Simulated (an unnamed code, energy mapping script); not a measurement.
# EuCd2Sb2: J from the energies of magnetic orders, part 2 of 3

Aim: the exchange couplings of EuCd2Sb2 from the energies of a few collinear orders, and the ordering temperature that they give.

PBE with U = 6 eV on Eu f, ortho-atomic projectors; plane waves, U on orthogonalised atomic orbitals unless named otherwise, collinear spin, no spin–orbit coupling.

So far. Step 4 (Order 1: parallel, cell A of 10 atoms): The run ends ferromagnetic.

### 5. Compensated +− start in cell A (10 atoms)

This order reverses 4 of the 6 neighbours at 4.74 Å, counted for an average magnetic atom.

Contents of input.yaml:

```yaml
crystal:
  lattice:
    - [-4.743921585, 0.0, 0.0]
    - [1.0e-09, 8.216713212, 0.0]
    - [2.371960792, -4.108356606, -7.70451817]
  atoms:
    - { symbol: Eu, position: [0.0, 0.0, 0.0], spin: 7.0 }
    - { symbol: Eu, position: [0.5, 0.5, 0.0], spin: -7.0 }
    - { symbol: Cd, position: [0.317347904, 0.984014572, 0.63469581] }
    - { symbol: Cd, position: [0.817347905, 0.484014572, 0.63469581] }
    - { symbol: Cd, position: [0.682652096, 0.015985429, 0.36530419] }
    - { symbol: Cd, position: [0.182652095, 0.515985428, 0.36530419] }
    - { symbol: Sb, position: [0.122793954, 0.789460622, 0.24558791] }
    - { symbol: Sb, position: [0.622793955, 0.289460622, 0.24558791] }
    - { symbol: Sb, position: [0.877206045, 0.210539378, 0.75441209] }
    - { symbol: Sb, position: [0.377206045, 0.710539378, 0.75441209] }
magnetization:
  spin_polarized: true
kpoints:
  mp_grid: { grid: [7, 4, 7] }
hamiltonian:
  xc: pbe
  hubbard:
    sites:
      - { species: Eu, l: f, u_eff: 6.0 }
      - { site: 0, l: f, u_eff: 6.0, starting_ns: [{ spin: up, occupation_matrix: eu1_major }, { spin: down, occupation_matrix: eu1_minor }] }
      - { site: 1, l: f, u_eff: 6.0, starting_ns: [{ spin: up, occupation_matrix: eu1_minor }, { spin: down, occupation_matrix: eu1_major }] }
    projectors: ortho-atomic
    occupation_matrices:
      eu1_major:
        matrix:
          - [0.996, 0.0, 0.0, 0.0, 0.0, 0.0, 0.001]
          - [0.0, 0.995, 0.0, 0.0, -0.001, 0.0, 0.0]
          - [0.0, 0.0, 0.995, -0.001, 0.0, 0.0, 0.0]
          - [0.0, 0.0, -0.001, 0.994, 0.0, 0.0, 0.0]
          - [0.0, -0.001, 0.0, 0.0, 0.994, 0.0, 0.0]
          - [0.0, 0.0, 0.0, 0.0, 0.0, 0.996, 0.0]
          - [0.001, 0.0, 0.0, 0.0, 0.0, 0.0, 0.995]
      eu1_minor:
        matrix:
          - [0.001, 0.0, 0.0, 0.0, 0.0, 0.0, 0.0]
          - [0.0, 0.001, 0.0, 0.0, 0.0, 0.0, 0.0]
          - [0.0, 0.0, 0.001, 0.0, 0.0, 0.0, 0.0]
          - [0.0, 0.0, 0.0, 0.002, 0.0, 0.0, 0.0]
          - [0.0, 0.0, 0.0, 0.0, 0.002, 0.0, 0.0]
          - [0.0, 0.0, 0.0, 0.0, 0.0, 0.001, 0.0]
          - [0.0, 0.0, 0.0, 0.0, 0.0, 0.0, 0.001]
scf:
  occupations: { method: fermi_dirac, width: 0.1 }
output:
  eigenvalues: true
  write_density: true
  write_potential: true
  elf: true
  volumetric_format: npy
```

Run with:

```
> dft run input.yaml --threads 4 --pin off --max-ram 8192MiB --backend cpu --events-out ev --progress --plain --runs-dir out
```

Numbers of over 12 decimals in the logs are rounded to 6 here.

The log of the run:

```text
[...]
Crystal: 10 atoms, lattice volume = 300.318 Å³
Basis set: ecut = 420 eV, 5811 PW (Γ)
Bands: 113, of which v1, the nominal top of the filled ones, is band 87 counted from 1 (86 counted from 0)
Symmetry: 4 space group operations
[...]
k-points: 60 of 196
[...]
Starting moments: Σ|m| = 14 μB on 2 of 10 sites
Starting magnetic order: antiferromagnet; a translation exchanges its spin sublattices: spin-degenerate at every k-point
[...]
WARN: the translation (0.5, 0.5, 0) carries every atom to within crystal.symmetry.tolerance of an atom of its element with the starting moment reversed, but both spin channels are solved: site 2 translated lies 5.00e-10 (fractional; 4.11e-9 Å) from site 3 (counted from 0 in this solve's list of atoms, which can differ from the deck's where the deck declares a space group, asks for a supercell or sets defects), and on [...]
SCF iter   1: F=—  HF=-76492.097266 eV  |F-HF|=—  |Δ(HF+E_count)|=         —  Δρ=1.50e-1 (↑1.50e-1 ↓1.50e-1)  dr2=1.60e1  dr2_m=6.01e1  M=0.000 μB ∫|m|=15.176 μB  β_m=1.00  ethr=3.10e-3  ⟨swp⟩=6.1  Hψ=48018  notcnv=0  defer=10
[...]
spin=Collinear: Resta preconditioning applied to the charge; magnetization (m = ρ↑ − ρ↓) channel mixes plain (no charge-response kernel on spin).
SCF iter   2: F=—  HF=-76477.409698 eV  |F-HF|=—  |Δ(HF+E_count)|=    1.47e1  Δρ=2.48e-2 (↑2.48e-2 ↓2.48e-2)  dr2=4.39e0  dr2_m=1.18e0  M=0.000 μB ∫|m|=14.664 μB  β_m=1.00  ethr=3.10e-3  ⟨swp⟩=3.1  Hψ=36128  notcnv=0  defer=1326
[...]
SCF iter  13: F=-76493.374605 eV  HF=-76493.374605 eV  |F-HF|=5.88e-8  |Δ(HF+E_count)|=   1.53e-6  Δρ=1.81e-6 (↑1.80e-6 ↓1.81e-6)  dr2=4.34e-8  dr2_m=2.35e-9  M=-0.000 μB ∫|m|=14.343 μB  ethr=5.75e-11  ⟨swp⟩=14.4  Hψ=77437  notcnv=0
SCF 1 converged in 13 iterations: F = -76493.374605 eV  dr2 = 4.34e-8
[...]
SCF converged after 13 iterations
Magnetization: -0.0000 μB (87.0000 up, 87.0000 down)
Absolute magnetization: 14.3466 μB (∫|ρ↑−ρ↓|, with the PAW one-centre terms)
[...]
Per-site moments (μB) at R_I (Å): [(6.956988, 1.373184), (-6.956988, 1.373184), (0.00330047, 1.192142), (-0.00330047, 1.192142), (0.00330047, 1.192142), (-0.00330047, 1.192142), (0.00837938, 1.192142), (-0.00837938, 1.192142), (0.00837938, 1.192142), (-0.00837938, 1.192142)]
Free energy (F): -76493.374605 eV
[...]
Internal energy: -76493.357048 eV  (E = F + TS)
E sigma→0 (E₀):  -76493.365827 eV
Entropy (-TS):   -0.017557 eV (-1.756 meV/atom)
Fermi energy:    10.446820 eV
[...]
--- Specified on-site occupations, and those of the state reported ---
  electrons in the specified blocks: 13.9480 specified, 13.9508 found
[...]
--- Band table (eV; the first three rows and the last of 120) ---
  k-point 0 ↑: bands = [... 83 lower, 9.5309, 10.1823, 10.4626, 10.4660, 10.7018, 10.9678, 11.2454, 11.6997, ... 22 higher]
  k-point 1 ↑: bands = [... 83 lower, 9.3262, 9.8393, 10.3491, 10.3518, 10.3999, 11.1635, 11.4912, 11.6774, ... 22 higher]
  k-point 2 ↑: bands = [... 83 lower, 9.1550, 9.1933, 10.0905, 10.0923, 10.3782, 10.9232, 11.7322, 12.0128, ... 22 higher]
  k-point 59 ↓: bands = [... 83 lower, 8.8608, 9.1591, 9.2672, 9.3738, 10.9589, 11.2003, 11.5480, 12.0542, ... 22 higher]
Occupation matrices written to <dir>
```

It took 1.8 min on 4 threads of Arm Neoverse V2, shared host; peak memory 3.3 GiB.

Spin moment in the sphere by atom:

```csv
atom,spin moment in the sphere (μB)
Eu1,6.96
Eu2,-6.96
Cd3,0.00
Cd4,0.00
Cd5,0.00
Cd6,0.00
Sb7,0.01
Sb8,-0.01
Sb9,0.01
Sb10,-0.01
```

The run ends antiferromagnetic, 0.61 meV a magnetic atom above the parallel order of its cell (energies taken at zero occupation width, not the printed F).

Spin density in the ac plane at fractional y = 0.500, with atoms of Eu and Cd within 0.2 Å of it.

Ten even steps from '_' (-15 e/Å³) to '@' (0 e/Å³), each cell a mean:
```
@@@@@@@@@@%%==--##@@@@@@@@@@
@@@@@@@@@@@@%%@@@@@@@@@@@@@@
@@@@@@@@@@@@@@@@@@@@@@@@@@@@
@@@@@@@@@@@@@@@@@@@@@@@@@@@@
@@@@@@@@@@@@@@@@@@@@@@@@@@@@
@@@@@@@@@@@@@@@@@@@@@@@@@@@@
@@@@@@@@@@@@@@@@@@@@@@@@@@@@
@@@@@@@@@@@@@@@@@@@@@@@@@@@@
@@@@@@@@@@@@@@@@@@@@@@@@@@@@
@@@@@@@@@@@@@@@@@@@@@@@@@@@@
@@@@@@@@@@@@@@@@@@@@@@@@@@@@
@@@@@@@@@@@@@@@@@@@@@@@@@@@@
@@@@@@@@@@@@@@@@@@@@@@@@@@@@
@@@@@@@@@@@@@@@@@@@@@@@@@@@@
@@@@@@@@@@@@@@@@@@@@@@@@@@@@
@@@@@@@@@@@@@@@@@@@@@@@@@@@@
@@@@@@@@@@@@@@@@@@@@@@@@@@@@
@@@@@@@@@@@@@@@@@@@@@@@@@@@@
@@@@@@@@@@@@@@@@@@@@@@@@@@@@
@@@@@@@@@@@@@@@@@@@@@@@@@@@@
@@@@@@@@@@@@@@@@@@@@@@@@@@@@
@@@@@@@@@@@@@@@@@@@@@@@@@@@@
@@@@@@@@@@@@%%**##@@@@@@@@@@
@@@@@@@@@@%%--__++@@@@@@@@@@
```
Columns run along a (4.7 Å), rows up along c (9.0 Å). Atoms in or near the plane, at fractional coordinates: Eu at (0.50, 0.00), Cd at (0.82, 0.63), Cd at (0.18, 0.37).

ELF in the ac plane at fractional y = 0.500, with atoms of Eu and Cd within 0.2 Å of it. It is the smooth field of the valence electrons, not physical close to the nuclei.

Values, 24 rows by 14 columns, each cell a mean:
```
0.12 0.08 0.06 0.25 0.67 0.75 0.44 0.37 0.71 0.70 0.31 0.06 0.07 0.12
0.15 0.08 0.05 0.19 0.57 0.75 0.77 0.76 0.69 0.41 0.10 0.06 0.11 0.16
0.18 0.10 0.05 0.08 0.29 0.49 0.56 0.48 0.28 0.10 0.05 0.11 0.18 0.20
0.19 0.14 0.08 0.05 0.08 0.12 0.14 0.10 0.06 0.06 0.11 0.17 0.20 0.21
0.19 0.18 0.16 0.14 0.13 0.13 0.13 0.13 0.14 0.16 0.18 0.19 0.19 0.19
0.19 0.20 0.24 0.30 0.35 0.36 0.35 0.31 0.25 0.20 0.19 0.22 0.25 0.23
0.24 0.20 0.28 0.42 0.48 0.49 0.47 0.37 0.24 0.20 0.30 0.42 0.45 0.38
0.29 0.20 0.31 0.46 0.50 0.50 0.47 0.32 0.21 0.28 0.50 0.69 0.69 0.51
0.26 0.21 0.34 0.46 0.49 0.48 0.42 0.26 0.21 0.38 0.63 0.84 0.75 0.50
0.19 0.23 0.35 0.42 0.43 0.42 0.34 0.21 0.20 0.36 0.55 0.63 0.54 0.36
0.18 0.23 0.28 0.30 0.30 0.29 0.26 0.19 0.17 0.25 0.35 0.37 0.30 0.20
0.17 0.18 0.18 0.18 0.18 0.18 0.18 0.17 0.17 0.17 0.18 0.18 0.17 0.17
0.17 0.18 0.23 0.26 0.23 0.18 0.16 0.19 0.22 0.23 0.23 0.23 0.22 0.20
0.20 0.33 0.46 0.50 0.41 0.26 0.17 0.24 0.34 0.38 0.38 0.36 0.29 0.20
0.31 0.54 0.74 0.74 0.52 0.30 0.19 0.30 0.42 0.47 0.47 0.42 0.29 0.19
0.39 0.63 0.82 0.73 0.47 0.26 0.21 0.37 0.48 0.50 0.49 0.42 0.27 0.20
0.35 0.51 0.57 0.49 0.32 0.20 0.26 0.42 0.49 0.50 0.48 0.39 0.25 0.20
0.24 0.32 0.33 0.27 0.20 0.21 0.29 0.40 0.44 0.44 0.41 0.32 0.23 0.19
0.19 0.20 0.20 0.19 0.19 0.19 0.21 0.23 0.24 0.23 0.22 0.21 0.20 0.19
0.20 0.20 0.20 0.18 0.13 0.09 0.07 0.08 0.09 0.08 0.07 0.09 0.13 0.18
0.20 0.21 0.18 0.11 0.06 0.08 0.18 0.30 0.32 0.24 0.10 0.05 0.08 0.15
0.18 0.17 0.12 0.05 0.11 0.35 0.61 0.72 0.72 0.61 0.31 0.07 0.06 0.12
0.14 0.12 0.07 0.07 0.37 0.69 0.74 0.61 0.72 0.75 0.49 0.12 0.05 0.10
0.12 0.09 0.05 0.18 0.61 0.75 0.35 0.05 0.51 0.76 0.49 0.11 0.06 0.10
```
Columns run along a (4.7 Å), rows up along c (9.0 Å). Atoms in or near the plane, at fractional coordinates: Eu at (0.50, 0.00), Cd at (0.82, 0.63), Cd at (0.18, 0.37).

### 6. A changed input

The input is changed once more, to see how this run answers a poor choice.

Edit input.yaml of step 5 so:

```diff
@@ -49,7 +49,5 @@
   occupations: { method: fermi_dirac, width: 0.1 }
+  mixing: { algorithm: anderson, beta: 0.005, ndim: 1 }
+  max_iter: 60
 output:
   eigenvalues: true
-  write_density: true
-  write_potential: true
-  elf: true
-  volumetric_format: npy
```

The log of the run:

```text
Engine: dft, aarch64-unknown-linux-gnu
Pseudopotentials: kind: paw
Pseudopotential: Eu, paw, valence charge 17, recommended cutoff 420 eV (normal), Eu.paw
Pseudopotential: Cd, paw, valence charge 20, recommended cutoff 420 eV (normal), Cd.paw
Pseudopotential: Sb, paw, valence charge 15, recommended cutoff 420 eV (normal), Sb.paw
Functional definition: PBE
  parameter kappa = 0.804
  parameter beta = 0.066725
  exchange = pbe_x(kappa = kappa, mu = beta*pi^2/3)
  correlation = pbe_c(beta = beta)
Crystal: 10 atoms, lattice volume = 300.318 Å³
Basis set: ecut = 420 eV, 5811 PW (Γ)
Bands: 113, of which v1, the nominal top of the filled ones, is band 87 counted from 1 (86 counted from 0)
Symmetry: 4 space group operations
Space group: C2/m (ITA 12), of the structure as read, at distance tolerance 6.7e-5 Å
Magnetic group: BNS 12.63 (UNI 70), of the structure as read, at distance tolerance 6.7e-5 Å
k-points: 60 of 196
Non-local potential: Eu, projectors of the file, l = 0: 3, l = 1: 2, l = 2: 2, l = 3: 3
Non-local potential: Cd, projectors of the file, l = 0: 3, l = 1: 2, l = 2: 2, l = 3: 1
[...]
SCF iter  57: F=—  HF=-76469.203530 eV  |F-HF|=—  |Δ(HF+E_count)|=   8.00e-2  Δρ=2.02e-2 (↑2.02e-2 ↓2.02e-2)  dr2=6.26e0  dr2_m=3.81e-1  M=0.000 μB ∫|m|=14.561 μB  β_m=0.01  ethr=3.10e-3  ⟨swp⟩=1.2  Hψ=14434  notcnv=0  defer=1394
SCF iter  58: F=—  HF=-76469.276027 eV  |F-HF|=—  |Δ(HF+E_count)|=   7.25e-2  Δρ=2.01e-2 (↑2.01e-2 ↓2.01e-2)  dr2=6.17e0  dr2_m=3.74e-1  M=0.000 μB ∫|m|=14.560 μB  β_m=0.01  ethr=3.10e-3  ⟨swp⟩=9.7  Hψ=92313  notcnv=0
SCF iter  59: F=—  HF=-76469.559117 eV  |F-HF|=—  |Δ(HF+E_count)|=   2.83e-1  Δρ=2.00e-2 (↑2.00e-2 ↓2.00e-2)  dr2=6.11e0  dr2_m=3.66e-1  M=0.000 μB ∫|m|=14.558 μB  β_m=0.01  ethr=3.10e-3  ⟨swp⟩=5.1  Hψ=76087  notcnv=0
SCF iter  60: F=—  HF=-76469.652595 eV  |F-HF|=—  |Δ(HF+E_count)|=   9.35e-2  Δρ=1.98e-2 (↑1.98e-2 ↓1.98e-2)  dr2=6.03e0  dr2_m=3.60e-1  M=-0.000 μB ∫|m|=14.557 μB  β_m=0.01  ethr=3.10e-3  ⟨swp⟩=5.1  Hψ=64989  notcnv=0
Occupation matrices written to <dir>
Error: did not converge after 60 iterations: onsite_residual = 4.35e1 (threshold 1.00e-7), under the density mixer `anderson`; raise `scf.max_iter`, which need not help a stalled SCF, or adjust the mixing (`scf.mixing`) or, under a smearing, its width (`scf.occupations.width`, in either direction: another width is another result); this SCF holds its density and magnetisation to the symmetry operations that it keeps,  [...]
```

Elapsed: 3.9 min, on 4 threads; peak memory 3.3 GiB.

The run stopped without converging, so none of its numbers is a property of the system.

The program's message: “Error: did not converge after 60 iterations: onsite_residual = 4.35e1 (threshold 1.00e-7), under the density mixer `anderson`; raise `scf.max_iter`, which need not help a stalled SCF, or adjust the mi …”

The fault put into the input: mixing far too weak (scf.mixing).

### 7. Run 3 (parallel; cell B, 15 atoms)

A new cell needs its own zero of energy.

Contents of input.yaml:

```yaml
crystal:
  lattice:
    - [-4.743921585, 0.0, 0.0]
    - [2.371960792, -4.108356606, -7.70451817]
    - [-1.0e-09, -8.216713212, 7.70451817]
  atoms:
    - { symbol: Eu, position: [0.333333333, 0.666666667, 0.666666667], spin: 7.0 }
    - { symbol: Eu, position: [0.666666667, 0.333333333, 0.333333333], spin: 7.0 }
    - { symbol: Eu, position: [0.0, 0.0, 0.0], spin: 7.0 }
    - { symbol: Cd, position: [0.656009714, 0.312019429, 0.677323619] }
    - { symbol: Cd, position: [0.989343047, 0.978686096, 0.343990286] }
    - { symbol: Cd, position: [0.322676381, 0.645352762, 0.010656952] }
    - { symbol: Cd, position: [0.010656953, 0.021313904, 0.656009714] }
    - { symbol: Cd, position: [0.343990286, 0.687980571, 0.322676381] }
    - { symbol: Cd, position: [0.677323619, 0.354647238, 0.989343048] }
    - { symbol: Sb, position: [0.526307081, 0.052614162, 0.807026252] }
    - { symbol: Sb, position: [0.859640414, 0.719280829, 0.473692919] }
    - { symbol: Sb, position: [0.192973747, 0.385947496, 0.140359586] }
    - { symbol: Sb, position: [0.140359586, 0.280719171, 0.526307081] }
    - { symbol: Sb, position: [0.473692919, 0.947385838, 0.192973748] }
    - { symbol: Sb, position: [0.807026253, 0.614052504, 0.859640414] }
magnetization:
  spin_polarized: true
kpoints:
  mp_grid: { grid: [7, 7, 3] }
hamiltonian:
  xc: pbe
  hubbard:
    sites:
      - { species: Eu, l: f, u_eff: 6.0 }
      - { site: 0, l: f, u_eff: 6.0, starting_ns: [{ spin: up, occupation_matrix: eu1_major }, { spin: down, occupation_matrix: eu1_minor }] }
      - { site: 1, l: f, u_eff: 6.0, starting_ns: [{ spin: up, occupation_matrix: eu1_major }, { spin: down, occupation_matrix: eu1_minor }] }
      - { site: 2, l: f, u_eff: 6.0, starting_ns: [{ spin: up, occupation_matrix: eu1_major }, { spin: down, occupation_matrix: eu1_minor }] }
    projectors: ortho-atomic
    occupation_matrices:
      eu1_major:
        matrix:
          - [0.996, 0.0, 0.0, 0.0, 0.0, 0.0, 0.001]
          - [0.0, 0.995, 0.0, 0.0, -0.001, 0.0, 0.0]
          - [0.0, 0.0, 0.995, -0.001, 0.0, 0.0, 0.0]
          - [0.0, 0.0, -0.001, 0.994, 0.0, 0.0, 0.0]
          - [0.0, -0.001, 0.0, 0.0, 0.994, 0.0, 0.0]
          - [0.0, 0.0, 0.0, 0.0, 0.0, 0.996, 0.0]
          - [0.001, 0.0, 0.0, 0.0, 0.0, 0.0, 0.995]
      eu1_minor:
        matrix:
          - [0.001, 0.0, 0.0, 0.0, 0.0, 0.0, 0.0]
          - [0.0, 0.001, 0.0, 0.0, 0.0, 0.0, 0.0]
          - [0.0, 0.0, 0.001, 0.0, 0.0, 0.0, 0.0]
          - [0.0, 0.0, 0.0, 0.002, 0.0, 0.0, 0.0]
          - [0.0, 0.0, 0.0, 0.0, 0.002, 0.0, 0.0]
          - [0.0, 0.0, 0.0, 0.0, 0.0, 0.001, 0.0]
          - [0.0, 0.0, 0.0, 0.0, 0.0, 0.0, 0.001]
scf:
  occupations: { method: fermi_dirac, width: 0.1 }
output:
  eigenvalues: true
```

The log of the run:

```text
[...]
Crystal: 15 atoms, lattice volume = 450.477 Å³
Basis set: ecut = 420 eV, 8749 PW (Γ)
Bands: 170, of which v1, the nominal top of the filled ones, is band 131 counted from 1 (130 counted from 0)
Symmetry: 12 space group operations
[...]
k-points: 44 of 147
[...]
Starting moments: Σ|m| = 21 μB on 3 of 15 sites
[...]
k-point 1 ↑: bands = [... 127 lower, 8.2727, 8.2771, 8.2807, 8.3606, 8.4924, 8.9564, 9.0423, 9.2868, ... 35 higher]
  k-point 2 ↑: bands = [... 127 lower, 8.2972, 8.3325, 8.5420, 8.5819, 8.6760, 8.7532, 8.7953, 8.9153, ... 35 higher]
  k-point 43 ↓: bands = [... 127 lower, 12.9142, 13.1520, 13.5019, 13.6886, 13.7829, 13.8146, 13.9394, 14.0002, ... 35 higher]
Occupation matrices written to <dir>
[key lines of the parts left out:]
SCF converged after 18 iterations
Magnetization: 20.9838 μB (140.9919 up, 120.0081 down)
Free energy (F): -114740.064221 eV
Fermi energy:    10.488865 eV
```

It took 4.1 min on 4 threads; peak memory 5.7 GiB.

The run ends ferromagnetic. For each magnetic atom its energy differs from the parallel run of the first cell by -0.76 meV, an error that one common reference would have brought in.

### 8. Run 4 (uncompensated ++−; cell B, 15 atoms)

This order reverses 2.67 of the 6 neighbours at 4.74 Å, counted for an average magnetic atom.

Edit input.yaml of step 7 so:

```diff
@@ -8,3 +8,3 @@
     - { symbol: Eu, position: [0.666666667, 0.333333333, 0.333333333], spin: 7.0 }
-    - { symbol: Eu, position: [0.0, 0.0, 0.0], spin: 7.0 }
+    - { symbol: Eu, position: [0.0, 0.0, 0.0], spin: -7.0 }
     - { symbol: Cd, position: [0.656009714, 0.312019429, 0.677323619] }
@@ -32,3 +32,3 @@
       - { site: 1, l: f, u_eff: 6.0, starting_ns: [{ spin: up, occupation_matrix: eu1_major }, { spin: down, occupation_matrix: eu1_minor }] }
-      - { site: 2, l: f, u_eff: 6.0, starting_ns: [{ spin: up, occupation_matrix: eu1_major }, { spin: down, occupation_matrix: eu1_minor }] }
+      - { site: 2, l: f, u_eff: 6.0, starting_ns: [{ spin: up, occupation_matrix: eu1_minor }, { spin: down, occupation_matrix: eu1_major }] }
     projectors: ortho-atomic
```

The log of the run:

```text
[...]
Crystal: 15 atoms, lattice volume = 450.477 Å³
Basis set: ecut = 420 eV, 8749 PW (Γ)
Bands: 170, of which v1, the nominal top of the filled ones, is band 131 counted from 1 (130 counted from 0)
Symmetry: 4 space group operations
[...]
k-points: 44 of 147
[...]
Starting moments: Σ|m| = 21 μB on 3 of 15 sites
[...]
k-point 1 ↑: bands = [... 127 lower, 9.2987, 9.3368, 9.3911, 9.4043, 9.4149, 10.0175, 10.1400, 10.9012, ... 35 higher]
  k-point 2 ↑: bands = [... 127 lower, 8.9436, 8.9658, 9.1441, 9.4024, 9.9275, 10.2655, 10.4365, 10.6652, ... 35 higher]
  k-point 43 ↓: bands = [... 127 lower, 11.0893, 11.2880, 11.6611, 11.9398, 12.0264, 12.2446, 12.4146, 12.7896, ... 35 higher]
Occupation matrices written to <dir>
[key lines of the parts left out:]
SCF converged after 14 iterations
Magnetization: 6.9942 μB (133.9971 up, 127.0029 down)
Free energy (F): -114740.064306 eV
Fermi energy:    10.487121 eV
```

Wall time 3.6 min (4 threads); peak memory 5.7 GiB; 14 min of CPU time.

The run ends ferrimagnetic, 0.11 meV a magnetic atom below the parallel order of its cell (energies taken at zero occupation width, not the printed F).

(Continued in part 3 of 3.)

[Logs and program files are shortened in this print: banners, set-up blocks, solver, clock and traceback lines can be left out without a mark of their own.]

[Logs are printed without paths, hosts, clocks, repeated set-up lines and the standing remarks that a program may print on its own settings, such as how far it seeks lower states.]

[Hosts, paths, dates, database ids (printed as entryN), source tags and the programs' standing remarks are cut or masked in the printed files.]

[Where a cell is said to come from a database of computed structures, the database is the Materials Project.]
